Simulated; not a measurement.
## I_O (+1) in a 54-atom cell of MgO (Fm-3m)

How does the lattice of MgO (Fm-3m) respond to I_O at charge +1, and which states lie at the filling edge? The model is a cell of 54 host atoms with 1 O taken out and 1 I put in.

Program: an electronic-structure code. Level of theory: plane-wave PAW DFT, r2SCAN; relaxation and single points of a defect supercell at fixed charge in a uniform background. Results are calculated unless marked as measured.

## (1) Starting point

The cell holds 54 atoms: 27 Mg, 26 O and 1 I. Cell: a = 8.925 Å, b = 8.925 Å, c = 8.925 Å, α = 60.0°, β = 60.0°, γ = 60.0°. It derives from MgO (space group Fm-3m). Nearest the centre at fractional (0.500, 0.500, 0.500): I28 at 0.00 Å, Mg47 at 2.10 Å, Mg51 at 2.10 Å, Mg35 at 2.10 Å, Mg45 at 2.10 Å, Mg29 at 2.10 Å, Mg33 at 2.10 Å, O30 at 2.98 Å. The cell carries charge +1.

Screening for the image-charge correction: ε∞ = 3.24, ε0 = 10.37, from a response run on this crystal (DFPT, PBEsol) at that run's own cell.

The cell's shortest repeat is 8.9 Å.

## (2) Relaxing the atoms, r2SCAN

Random displacements of about 0.05 Å break the site symmetry at the start, so that the relaxation can reach a distorted minimum if there is one. Forces are taken at one point at (¼, ¼, ¼). The cell holds 1 electron fewer than the neutral one, with a uniform background that keeps it neutral on the whole.

The input, qp1.relax/input.yaml:

```yaml
crystal:
  lattice:
    - [0.0, 6.31124291, 6.31124291]
    - [6.31124291, 0.0, 6.31124291]
    - [6.31124291, 6.31124291, 0.0]
  atoms:
    - { symbol: Mg, position: [0.0, 0.0, 0.0] }
    - { symbol: O, position: [0.16666667, 0.16666667, 0.16666667] }
    - { symbol: Mg, position: [0.0, 0.0, 0.33333333] }
    - { symbol: O, position: [0.16666667, 0.16666667, 0.5] }
    - { symbol: Mg, position: [0.0, 0.0, 0.66666667] }
    - { symbol: O, position: [0.16666667, 0.16666667, 0.83333333] }
    - { symbol: Mg, position: [0.0, 0.33333333, 0.0] }
    - { symbol: O, position: [0.16666667, 0.5, 0.16666667] }
    - { symbol: Mg, position: [0.0, 0.33333333, 0.33333333] }
    - { symbol: O, position: [0.16666667, 0.5, 0.5] }
    - { symbol: Mg, position: [0.0, 0.33333333, 0.66666667] }
    - { symbol: O, position: [0.16666667, 0.5, 0.83333333] }
    - { symbol: Mg, position: [0.0, 0.66666667, 0.0] }
    - { symbol: O, position: [0.16666667, 0.83333333, 0.16666667] }
    - { symbol: Mg, position: [0.0, 0.66666667, 0.33333333] }
    - { symbol: O, position: [0.16666667, 0.83333333, 0.5] }
    - { symbol: Mg, position: [0.0, 0.66666667, 0.66666667] }
    - { symbol: O, position: [0.16666667, 0.83333333, 0.83333333] }
    - { symbol: Mg, position: [0.33333333, 0.0, 0.0] }
    - { symbol: O, position: [0.5, 0.16666667, 0.16666667] }
    - { symbol: Mg, position: [0.33333333, 0.0, 0.33333333] }
    - { symbol: O, position: [0.5, 0.16666667, 0.5] }
    - { symbol: Mg, position: [0.33333333, 0.0, 0.66666667] }
    - { symbol: O, position: [0.5, 0.16666667, 0.83333333] }
    - { symbol: Mg, position: [0.33333333, 0.33333333, 0.0] }
    - { symbol: O, position: [0.5, 0.5, 0.16666667] }
    - { symbol: Mg, position: [0.33333333, 0.33333333, 0.33333333] }
    - { symbol: I, position: [0.5, 0.5, 0.5] }
    - { symbol: Mg, position: [0.33333333, 0.33333333, 0.66666667] }
    - { symbol: O, position: [0.5, 0.5, 0.83333333] }
    - { symbol: Mg, position: [0.33333333, 0.66666667, 0.0] }
    - { symbol: O, position: [0.5, 0.83333333, 0.16666667] }
    - { symbol: Mg, position: [0.33333333, 0.66666667, 0.33333333] }
    - { symbol: O, position: [0.5, 0.83333333, 0.5] }
    - { symbol: Mg, position: [0.33333333, 0.66666667, 0.66666667] }
    - { symbol: O, position: [0.5, 0.83333333, 0.83333333] }
    - { symbol: Mg, position: [0.66666667, 0.0, 0.0] }
    - { symbol: O, position: [0.83333333, 0.16666667, 0.16666667] }
    - { symbol: Mg, position: [0.66666667, 0.0, 0.33333333] }
    - { symbol: O, position: [0.83333333, 0.16666667, 0.5] }
    - { symbol: Mg, position: [0.66666667, 0.0, 0.66666667] }
    - { symbol: O, position: [0.83333333, 0.16666667, 0.83333333] }
    - { symbol: Mg, position: [0.66666667, 0.33333333, 0.0] }
    - { symbol: O, position: [0.83333333, 0.5, 0.16666667] }
    - { symbol: Mg, position: [0.66666667, 0.33333333, 0.33333333] }
    - { symbol: O, position: [0.83333333, 0.5, 0.5] }
    - { symbol: Mg, position: [0.66666667, 0.33333333, 0.66666667] }
    - { symbol: O, position: [0.83333333, 0.5, 0.83333333] }
    - { symbol: Mg, position: [0.66666667, 0.66666667, 0.0] }
    - { symbol: O, position: [0.83333333, 0.83333333, 0.16666667] }
    - { symbol: Mg, position: [0.66666667, 0.66666667, 0.33333333] }
    - { symbol: O, position: [0.83333333, 0.83333333, 0.5] }
    - { symbol: Mg, position: [0.66666667, 0.66666667, 0.66666667] }
    - { symbol: O, position: [0.83333333, 0.83333333, 0.83333333] }
  host:
    repeats: [3, 3, 3]
    atoms:
      - { symbol: Mg, position: [0.0, 0.0, 0.0] }
      - { symbol: O, position: [0.5, 0.5, 0.5] }
total_charge: 1
basis:
  ecutwfc: 500
  xc_grid: 2
hamiltonian:
  xc: r2scan
  pseudopotentials: { kind: paw, paw: { folder: soft_1 } }
kpoints:
  mp_grid: { grid: [1, 1, 1], shift: [0.25, 0.25, 0.25] }
scf:
  occupations: { method: fixed }
  max_iter: 60
output:
  forces: true
  charged_corrections:
    epsilon: 3.24
    static_epsilon: 10.37
    defect_position: [0.5, 0.5, 0.5]
relax:
  f_tol: 0.02
  max_steps: 80
  random_displacement: { amplitude: 0.05, seed: 4 }
checkpoint:
  write: "../qp1.relax.run"
  compress: false
  write_wavefunctions: true
  write_every: 100000
```

The run is started by

```
$ dft run input.yaml --threads 4 --pin off --max-ram 7536MiB --backend cpu --events-out ev --progress --plain --runs-dir out
```

Numbers of over 12 decimals in the logs are rounded to 6 here.

The log of the run:

```text
[... repeated set-up lines and file paths are left out, and long positions are rounded to six places ...]
Engine: dft, aarch64-unknown-linux-gnu
Pseudopotentials: kind: paw
Pseudopotential: Mg, paw, valence charge 10, recommended cutoff 500 eV (meta_gga), soft_1/Mg.paw
Pseudopotential: O, paw, valence charge 6, recommended cutoff 500 eV (meta_gga), soft_1/O.paw
Pseudopotential: I, paw, valence charge 17, recommended cutoff 500 eV (meta_gga), soft_1/I.paw
Functional definition: r2SCAN
  parameter k0 = 0.174
  parameter k1 = 0.065
  parameter a1 = 4.9479
  exchange = r2scan_x(k0 = k0, k1 = k1, a1 = a1)
  correlation = r2scan_c
Crystal: 54 atoms, lattice volume = 502.776 Å³
Basis set: ecut = 500 eV, 12675 PW (Γ), exchange–correlation on 144×144×144 points (8 copies of the dense FFT grid, shifted against one another)
Bands: 275, of which v1, the nominal top of the filled ones, is band 221 counted from 1 (220 counted from 0)
Symmetry: 1 space group operations
k-points: 1
Non-local potential: Mg, projectors of the file, l = 0: 3, l = 1: 2, l = 2: 1
Non-local potential: O, projectors of the file, l = 0: 2, l = 1: 2, l = 2: 1
Non-local potential: I, projectors of the file, l = 0: 2, l = 1: 2, l = 2: 2, l = 3: 1
PAW form: soft (Blöchl's): semilocal exchange-correlation on the pseudo side does not see the compensation charge
PAW frozen core: Mg, regenerated for the run's functional (the file was generated under x = pbe(κ = 0.804, μ = 0.219515), c = pbe(β = 0.066725))
PAW frozen core: O, regenerated for the run's functional (the file was generated under x = pbe(κ = 0.804, μ = 0.219515), c = pbe(β = 0.066725))
PAW frozen core: I, regenerated for the run's functional (the file was generated under x = pbe(κ = 0.804, μ = 0.219515), c = pbe(β = 0.066725))
PAW one-centre angular grid: Mg, 302 points (default); XC on 224 Gauss nodes
PAW one-centre angular grid: O, 302 points (default); XC on 160 Gauss nodes
PAW one-centre angular grid: I, 590 points (default); XC on 160 Gauss nodes
Initial density: superposition of atomic densities (chi_scale 0.1, normalization cell, long waves kept (reshape's long-wave potential 0.07 eV rms))
Initial wavefunctions: pseudopotential atomic-orbital guess
Functional: x = r2scan, c = r2scan; τ floored in thin density (d = 2e-4 eV/Å³)
SCF iter   1: F=—  HF=-74393.962073 eV  |F-HF|=—  |Δ(HF+E_count)|=         —  Δρ=8.37e-2  dr2=1.89e1  dr2_τ=1.92e0  ethr=3.10e-3  ⟨swp⟩=6.0  Hψ=859  notcnv=0  defer=52
preconditioner: auto → Resta (q_TF=auto, 2.670 Å⁻¹)  ε∞=3.1  [insulator: Δε(μ)=5.584 eV  Ē_g=16.855 eV  n_scr=168 (ndim 8)  ℏωp=24.3 eV  f_vac=0.000  ε∞_Penn≈3.1]
SCF iter   2: F=—  HF=-74400.647024 eV  |F-HF|=—  |Δ(HF+E_count)|=    6.68e0  Δρ=4.24e-2  dr2=5.49e0  dr2_τ=2.59e-1  ethr=3.10e-3  ⟨swp⟩=3.0  Hψ=491  notcnv=0  defer=50
SCF iter   3: F=—  HF=-74404.540099 eV  |F-HF|=—  |Δ(HF+E_count)|=    3.89e0  Δρ=9.04e-3  dr2=2.44e-1  dr2_τ=2.36e-2  ethr=1.24e-3  ⟨swp⟩=3.0  Hψ=420  notcnv=0  defer=51
SCF iter   4: F=—  HF=-74404.753939 eV  |F-HF|=—  |Δ(HF+E_count)|=   2.14e-1  Δρ=2.53e-3  dr2=2.43e-2  dr2_τ=2.95e-3  ethr=5.53e-5  ⟨swp⟩=4.0  Hψ=515  notcnv=0  defer=52
SCF iter   5: F=—  HF=-74404.752382 eV  |F-HF|=—  |Δ(HF+E_count)|=   1.56e-3  Δρ=7.61e-4  dr2=1.53e-3  dr2_τ=1.67e-4  ethr=5.49e-6  ⟨swp⟩=3.0  Hψ=335  notcnv=0  defer=52
SCF iter   6: F=—  HF=-74404.754950 eV  |F-HF|=—  |Δ(HF+E_count)|=   2.57e-3  Δρ=1.43e-4  dr2=6.40e-5  dr2_τ=6.87e-6  ethr=3.47e-7  ⟨swp⟩=2.0  Hψ=335  notcnv=0  defer=52
SCF iter   7: F=-74404.754988 eV  HF=-74404.754989 eV  |F-HF|=2.25e-7  |Δ(HF+E_count)|=   3.90e-5  Δρ=4.83e-5  dr2=6.72e-6  dr2_τ=1.02e-6  ethr=2.26e-9  ⟨swp⟩=5.0  Hψ=930  notcnv=0
SCF 1 converged in 7 iterations: F = -74404.754988 eV  dr2 = 6.72e-6
  greatest PAW one-centre occupation: 1.000 electrons in one spin orbital (limit 2), on the Mg atom at site 48 (counted from 0), in its partial waves of l = 0
relax step   1: F+E_penalty+E_count = -74404.75498847 eV  Δ(F+E_penalty+E_count) = +0.000e0 eV  max|allowed force component| = 1.175e1 eV/Å  Δτ_max = 0.0000 Å  (7 SCF iters, dr2 threshold 1.00e-5 eV, accepted)
[... the SCF cycles and remarks between the steps are left out from here to the last step ...]
relax step   2: F+E_penalty+E_count = -74412.67217665 eV  Δ(F+E_penalty+E_count) = -7.917e0 eV  max|allowed force component| = 3.857e0 eV/Å  Δτ_max = 0.1970 Å  (6 SCF iters, dr2 threshold 1.00e-4 eV, accepted)
relax step   3: F+E_penalty+E_count = -74414.39569175 eV  Δ(F+E_penalty+E_count) = -1.724e0 eV  max|allowed force component| = 5.133e-1 eV/Å  Δτ_max = 0.1772 Å  (6 SCF iters, dr2 threshold 1.00e-4 eV, accepted)
relax step   4: F+E_penalty+E_count = -74414.57889701 eV  Δ(F+E_penalty+E_count) = -1.832e-1 eV  max|allowed force component| = 1.744e-1 eV/Å  Δτ_max = 0.0392 Å  (5 SCF iters, dr2 threshold 1.65e-5 eV, accepted)
relax step   5: F+E_penalty+E_count = -74414.58288741 eV  Δ(F+E_penalty+E_count) = -3.990e-3 eV  max|allowed force component| = 3.607e-2 eV/Å  Δτ_max = 0.0075 Å  (4 SCF iters, dr2 threshold 1.90e-6 eV, accepted)
SCF iter   1: F=—  HF=-74414.582448 eV  |F-HF|=—  |Δ(HF+E_count)|=         —  Δρ=1.14e-4  dr2=3.03e-5  dr2_τ=1.25e-4  ethr=5.86e-8  ⟨swp⟩=4.0  Hψ=571  notcnv=0  defer=52
SCF iter   2: F=—  HF=-74414.583021 eV  |F-HF|=—  |Δ(HF+E_count)|=   5.73e-4  Δρ=6.01e-5  dr2=7.22e-6  dr2_τ=7.17e-7  ethr=6.85e-9  ⟨swp⟩=2.0  Hψ=484  notcnv=0  defer=52
SCF iter   3: F=—  HF=-74414.583024 eV  |F-HF|=—  |Δ(HF+E_count)|=   3.12e-6  Δρ=1.24e-5  dr2=4.70e-7  dr2_τ=1.00e-7  ethr=1.63e-9  ⟨swp⟩=2.0  Hψ=447  notcnv=0  defer=52
SCF iter   4: F=-74414.583024 eV  HF=-74414.583024 eV  |F-HF|=1.91e-8  |Δ(HF+E_count)|=   1.34e-7  Δρ=3.15e-6  dr2=1.93e-8  dr2_τ=2.83e-9  ethr=2.26e-11  ⟨swp⟩=4.0  Hψ=910  notcnv=0
SCF 6 converged in 4 iterations: F = -74414.583024 eV  dr2 = 1.93e-8
relax step   6: F+E_penalty+E_count = -74414.58302448 eV  Δ(F+E_penalty+E_count) = -1.371e-4 eV  max|allowed force component| = 2.372e-3 eV/Å  Δτ_max = 0.0011 Å  (4 SCF iters, accepted)
NSCF: frozen V_eff on 1 k-points
the band table was solved once a step of the walk had ended and its energy, with any forces and stress, was formed, with the checks that follow a solve (1187 applications of the Hamiltonian). They found nothing against the state; [...]
iter 1 solved again at ethr=4.36e-12 eV; its pass at ethr=3.10e-3 eV (dr2=1.93e-8 eV) is discarded
SCF iter   1: F=—  HF=-74414.583024 eV  |F-HF|=—  |Δ(HF+E_count)|=         —  Δρ=3.14e-6  dr2=1.93e-8  dr2_τ=2.82e-9  ethr=4.36e-12  ⟨swp⟩=1.0  Hψ=766  notcnv=0
SCF iter   2: F=-74414.583024 eV  HF=-74414.583024 eV  |F-HF|=5.88e-9  |Δ(HF+E_count)|=   1.62e-8  Δρ=1.69e-6  dr2=6.02e-9  dr2_τ=2.93e-10  ethr=4.36e-12  ⟨swp⟩=3.0  Hψ=721  notcnv=0
SCF 7 converged in 2 iterations: F = -74414.583024 eV  dr2 = 6.02e-9
NSCF: frozen V_eff on 1 k-points
the band table was solved once a step of the walk had ended and its energy, with any forces and stress, was formed, with the checks that follow a solve (823 applications of the Hamiltonian). They found nothing against the state; [...]
SCF converged after 2 iterations
Free energy (F): -74414.583024 eV
Harris-Foulkes:  -74414.583024 eV  (|F-HF|=5.88e-9)
Internal energy: -74414.583024 eV  (E = F + TS)
E sigma→0 (E₀):  -74414.583024 eV
Fermi energy:    8.856252 eV
--- Per-component energies (eV) ---
  E_band       = -8493.641656
  E_kinetic    = 6614.349308
  E_local      = -46496.567447  (includes V_loc(G=0)·N_el)
  E_nonlocal   = 6731.898051
  E_hartree    = 15675.614643
  E_xc         = -2697.321009
  E_vxc        = -3857.165894  (∫ρ·V_xc dr)
  E_paw        = -17311.338141  (= ΣΔE_a)
  E_vpaw       = -3081.473535  (= ΣTr[D̂ρ^β])
  E_aug_tail   = 0.006379  (compensation charges beyond the density's cutoff)
  E_vtau       = 244.081378  (kinetic-family band-sum trace: ∫τ·v_τ [+ j·A + Jᵃ·Aᵃ] dr)
  E_ewald      = -36929.759812
  E_core_change = -1.464997  (= ΣΔE_core)
  E_smearing   = -0.000000  (= −TS)
  E_closure    = -0.000000  (closes the sum)
  E_deformation_potential = 19.057543  (in the stress; not in F)
  Σ components = -74414.583024   (vs F -74414.583024, Δ=0.00e0)
--- Forces (eV/Å), atoms counted from 1 ---
  atom   1  Mg     0.00057901    -0.00052100     0.00046439
  atom   2  O      0.00046231    -0.00004860     0.00038799
  [... 25 atoms left out ...]
  atom  28  I      0.00035716    -0.00039847     0.00055488
  atom  29  Mg     0.00051649    -0.00006958     0.00149457
  [... 3 atoms left out ...]
  atom  33  Mg     0.00073910     0.00118198     0.00070822
  atom  34  O      0.00037305     0.00101506     0.00070704
  atom  35  Mg     0.00037003    -0.00097102    -0.00032161
  [... 4 atoms left out ...]
  atom  40  O      0.00072466     0.00063809     0.00046170
  [... 3 atoms left out ...]
  atom  44  O      0.00015804    -0.00027631     0.00139036
  atom  45  Mg     0.00128538    -0.00017794     0.00104952
  [... 1 atom left out ...]
  atom  47  Mg     0.00007166    -0.00191581     0.00003732
  [... 3 atoms left out ...]
  atom  51  Mg     0.00020643    -0.00111615    -0.00067364
  [... 3 atoms left out ...]
  max |Σ_I F_I| component: 3.70e-2 eV/Å
--- Charged-cell corrections in eV (Makov–Payne, q = +1.000 e, ε = 10.370) ---
  F (periodic)     = -74414.583024  (uncorrected; the corrections below are reported, never added to it)
  E_corr1          = +0.252188  (monopole, q²α_M/2εL)
  F Makov-Payne    = -74414.330836  (F + E_corr1; no measured alignment; for a localised charge, not one spread in a band: unchecked)
  no potential alignment in this run, which stands beside a crystal: run the host's input off dft write-host-input, and read the two finished runs by dft place-levels (neither reads a slab, a wire or a sheet, whose cell leaves a vacuum)
--- Band table (eV) ---
  k-point 0: bands = ["-66.8592", "-66.8588", "-66.8586", "-66.8585", [... 267 left out ...] "21.9064", "21.9185", "21.9187", "22.0401"]
--- Relaxed structure (6 steps of the walk, 6 accepted, 0 SCFs on fresh bases) ---
  F+E_penalty+E_count = -74414.58302448 eV   max|allowed force component| = 2.372e-3 eV/Å
  atoms:
    - { symbol: Mg, position: [-0.000418, 0.000973, -2.1578045384703932e-5] }
    - { symbol: O, position: [0.165771, 0.167219, 0.166184] }
    [... 25 atoms left out ...]
    - { symbol: I, position: [0.499581, 0.500970, 0.499976] }
    - { symbol: Mg, position: [0.308423, 0.309858, 0.691113] }
    [... 3 atoms left out ...]
    - { symbol: Mg, position: [0.308436, 0.692116, 0.308842] }
    - { symbol: O, position: [0.499587, 0.838501, 0.499992] }
    - { symbol: Mg, position: [0.308476, 0.692119, 0.691100] }
    [... 4 atoms left out ...]
    - { symbol: O, position: [0.837138, 0.163436, 0.499971] }
    [... 3 atoms left out ...]
    - { symbol: O, position: [0.837126, 0.501003, 0.162416] }
    - { symbol: Mg, position: [0.690696, 0.309842, 0.308840] }
    [... 1 atom left out ...]
    - { symbol: Mg, position: [0.690713, 0.309870, 0.691123] }
    [... 3 atoms left out ...]
    - { symbol: Mg, position: [0.690713, 0.692117, 0.308867] }
    [... 3 atoms left out ...]
```

Wall time 72 s (4 threads of Arm Neoverse V1, shared host); peak memory 1.6 GiB; 4.5 min of CPU time.

The steps of the relaxation:

```csv
step,energy less that of the first step (eV),largest force component (eV/Å)
1,0.0000,11.7475
2,-7.9172,3.8571
3,-9.6407,0.5133
4,-9.8239,0.1744
5,-9.8279,0.0361
6,-9.8280,0.0024
```

The atoms that moved most (Å, from the sites as typed, ahead of the random displacement, the mean shift of all atoms taken out):

```csv
atom,dx,dy,dz,length
Mg45,-0.309,0.000,0.000,0.309
Mg29,0.000,0.000,-0.309,0.309
Mg47,0.000,0.309,0.000,0.309
Mg33,0.000,-0.309,0.000,0.309
Mg51,0.000,0.000,0.309,0.309
Mg35,0.309,0.000,0.000,0.309
O42,0.000,0.076,0.000,0.076
O6,0.000,0.000,-0.076,0.076
```

The largest force component ends at 0.0024 eV/Å, within the tolerance of 0.02 eV/Å. The energy fell by 9.83 eV, counted from the randomly displaced start.

Neighbours of I28 at the end:

```csv
atom,distance (Å)
Mg45,2.413
Mg29,2.413
Mg35,2.413
Mg47,2.413
Mg51,2.413
Mg33,2.413
O22,3.012
O26,3.013
O10,3.013
O30,3.013
O46,3.013
O34,3.013
O40,3.013
O44,3.013
O24,3.013
O12,3.013
```

(Continued in part 2 of 2.)

[Logs are printed without paths, hosts, clocks, repeated set-up lines and the standing remarks that a program may print on its own settings, such as how far it seeks lower states.]

[Hosts, paths, dates, database ids (printed as entryN), source tags and the programs' standing remarks are cut or masked in the printed files.]

[A defect's name tells the site on which it was built; relaxed atoms can leave that site.]

[For some hosts the program warned that the k-mesh of the response run may be too coarse for force constants and the static dielectric constant; such warnings are not shown here.]
